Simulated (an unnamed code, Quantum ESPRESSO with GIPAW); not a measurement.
# NaHF2: reducing one 1H shielding tensor by hand

A GIPAW calculation (PBEsol, plane-wave PAW, Quantum ESPRESSO with GIPAW in a patched development version; no macroscopic shape term) gives this shielding tensor, in ppm and Cartesian axes, for one H site of NaHF2 (atom 4; centred between two F; site symmetry 2):

```
     34.984        0.000      -12.016
      0.000       -8.350        0.000
    -12.072        0.000       -4.765
```

The cell is the C2 form of a database entry, atoms relaxed, static and at 0 K.

To turn shieldings into shifts, lines fitted to measured solids are used. 1H: δ = (29.71 − σ) / 1.204, zero at TMS, fitted to 11 measured values, from Ca(BH4)2, Ca(OH)2, CsH2PO4, LiBH4, LiH, MgH2, NaH, NaOH and NH4H2PO4, with a scatter of 0.61 ppm r.m.s., with σ taken with the shape term of a sphere (6.2 ppm here). Kinds of site that fitted badly were split off after the misses were seen, so the scatter is that of the points kept.

**Task.** Find the isotropic shielding, the principal values, span and skew, and the reduced anisotropy and asymmetry, and turn them into shifts.

1. The isotropic value is a third of the trace: (34.984 − 8.350 − 4.765) / 3 = 7.29 ppm.

2. Line positions depend to first order on the symmetric part alone, (σ + σᵀ)/2. The antisymmetric part, at most 0.03 ppm here, drops out. Less the isotropic value, the symmetric part is

```
     27.694        0.000      -12.044
      0.000      -15.640        0.000
    -12.044        0.000      -12.055
```

3. For this traceless matrix D, let p = tr(D²)/6 = 241.2 and q = det(D)/2 = 3745. With φ = arccos(q / p^(3/2)) / 3 = 0.23°, the eigenvalues are 2√p cos(φ + 120°·m): 31.06, -15.42 and -15.64. So σ11 = -8.35, σ22 = -8.13 and σ33 = 38.35 ppm.

4. Span Ω = σ33 − σ11 = 46.70 ppm. Skew κ = 3(σ_iso − σ22)/Ω = 0.99.

5. In the Haeberlen order, zz is the value farthest from σ_iso (38.35), yy the nearest (-8.13). The reduced anisotropy is σ_zz − σ_iso = 31.06 ppm and η = (σ_yy − σ_xx)/(σ_zz − σ_iso) = 0.01.

6. On the shift scale δ = (29.71 − σ − 6.17) / 1.204: δ_iso = 13.50 ppm, δ11 = 26.49, δ22 = 26.31, δ33 = -12.30 ppm. From the shielding alone, a static powder pattern of a rigid site has its edges at δ11 and δ33 and its peak at δ22; dipolar couplings among these abundant spins would blur it. The line's scatter, 0.61 ppm, is the least error to expect on δ_iso. The slope was fitted to isotropic values, so its use on principal values is an assumption. The sphere's term is a rough estimate taken as isotropic; its anisotropy can move the principal values by a few ppm, most in hexagonal and trigonal cells, where this build's susceptibility is unreliable.

Wall times in the study that this comes from, which may hold more runs than are used here (PBEsol, NaHF2, 4 atoms, k-mesh 5×5×6, cutoff 75 Ry), all on 4 MPI ranks of Intel Xeon Platinum 8559C (Emerald Rapids), shared host:

| program | run | wall time |
| --- | --- | --- |
| Quantum ESPRESSO's pw.x | SCF | 9.3 s |
| Quantum ESPRESSO's gipaw.x | NMR shieldings | 2.5 min |

Each time is that of one step. Some steps read the files of earlier runs, which need not all be listed here.

[Banner, clock, file and message-heading lines were taken out of the pw.x and gipaw.x logs.]

[Logs are printed without paths, hosts, clocks, repeated set-up lines and the standing remarks that a program may print on its own settings, such as how far it seeks lower states.]

[Hosts, paths, dates, database ids (printed as entryN), source tags and the programs' standing remarks are cut or masked in the printed files.]

[This study's Quantum ESPRESSO runs used a patched development version (8.0dev).]
